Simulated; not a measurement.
Consider GdSn2Ir2, space group I4/mmm.

Symmetry: I4/mmm, No. 139, tetragonal system. Conventional cell: a = 4.373 Å, b = 4.373 Å, c = 11.346 Å, α = 90.00°, β = 90.00°, γ = 90.00°. Nearest to Gd lie 8 Sn at 3.39 Å and 8 Ir at 3.58 Å. Nearest to Sn lie 4 Ir at 2.62 Å and 1 Sn at 2.80 Å and 4 Gd at 3.39 Å. Nearest to Ir lie 4 Sn at 2.62 Å and 4 Ir at 3.09 Å and 4 Gd at 3.58 Å. Relaxed from a cell built as: invented: GdSi2Rh2 (I4/mmm) with Sn for Si, Ir for Rh. Farther neighbours are not listed.

```cif
data_structure
_symmetry_space_group_name_H-M 'P 1'
_symmetry_Int_Tables_number 1
_cell_length_a 12.9221
_cell_length_b 11.3461
_cell_length_c 4.3730
_cell_angle_alpha 90.000
_cell_angle_beta 70.220
_cell_angle_gamma 28.593
_cell_volume 216.98
loop_
_atom_site_label
_atom_site_type_symbol
_atom_site_fract_x
_atom_site_fract_y
_atom_site_fract_z
_atom_site_occupancy
Gd1 Gd 0.00000 0.00000 0.00000 1
Gd2 Gd 0.50000 0.00000 0.00000 1
Sn3 Sn 0.00000 0.62333 0.00000 1
Sn4 Sn 0.50000 0.62333 0.00000 1
Sn5 Sn 0.00000 0.37667 0.00000 1
Sn6 Sn 0.50000 0.37667 0.00000 1
Ir7 Ir 0.00000 0.25000 0.50000 1
Ir8 Ir 0.50000 0.25000 0.50000 1
Ir9 Ir 0.50000 0.75000 0.50000 1
Ir10 Ir 0.00000 0.75000 0.50000 1
```

Computed with an electronic-structure code: PBE; plane-wave spin-polarised DFT, collinear, default PAW files, self-consistent single point. Settings: cutoff 420 eV, 6×12×12 k-mesh, Fermi-Dirac occupations, smearing width 0.05 eV, search for lower states off, initial order antiferro q=(1/2,1/2,1/2) +-, supercell matrix ([2, 0, 0], [1, 1, 0], [1, 0, 1]), start orbitals atoms, starting moments 7 -7 0 0 0 0 0 0 0 0 μB. Functional: PBE. The program's own search for lower states was off in the run that this rests on. Without a U the 4f levels lie too near the Fermi level, which distorts moments, couplings and any orbital moment. The 4f shell is half filled, so it carries no orbital moment to first order.

**Question.** Give the site moment at this level of theory.

By Hund's rule a half-filled 4f shell holds seven parallel spins, so Gd carries about 7 μB. Opposed moments of equal size cancel, so the cell has no net moment. Symmetry leaves 3 kinds of site among the 10 atoms, and equivalent atoms carry values of equal size. Of the site moment by atom, the largest in size is 6.99 μB, on Gd1.

Site moment by atom:

```csv
atom,site moment (μB)
Gd1,6.99
Gd2,-6.99
Sn3,0.00
Sn4,0.00
Sn5,0.00
Sn6,0.00
Ir7,0.00
Ir8,0.00
Ir9,0.00
Ir10,0.00
```

The run (SCF, PBE, spin-polarised, GdSn2Ir2, 10 atoms, k-mesh 6×12×12, cutoff 420 eV) took 2 min on 2 threads of Arm Neoverse V2, shared host.

[Logs and program files are shortened in this print: banners, set-up blocks, solver, clock and traceback lines can be left out without a mark of their own.]

[Logs are printed without paths, hosts, clocks, repeated set-up lines and the standing remarks that a program may print on its own settings, such as how far it seeks lower states.]

[Hosts, paths, dates, database ids (printed as entryN), source tags and the programs' standing remarks are cut or masked in the printed files.]

[Where a cell is said to come from a database of computed structures, the database is the Materials Project.]
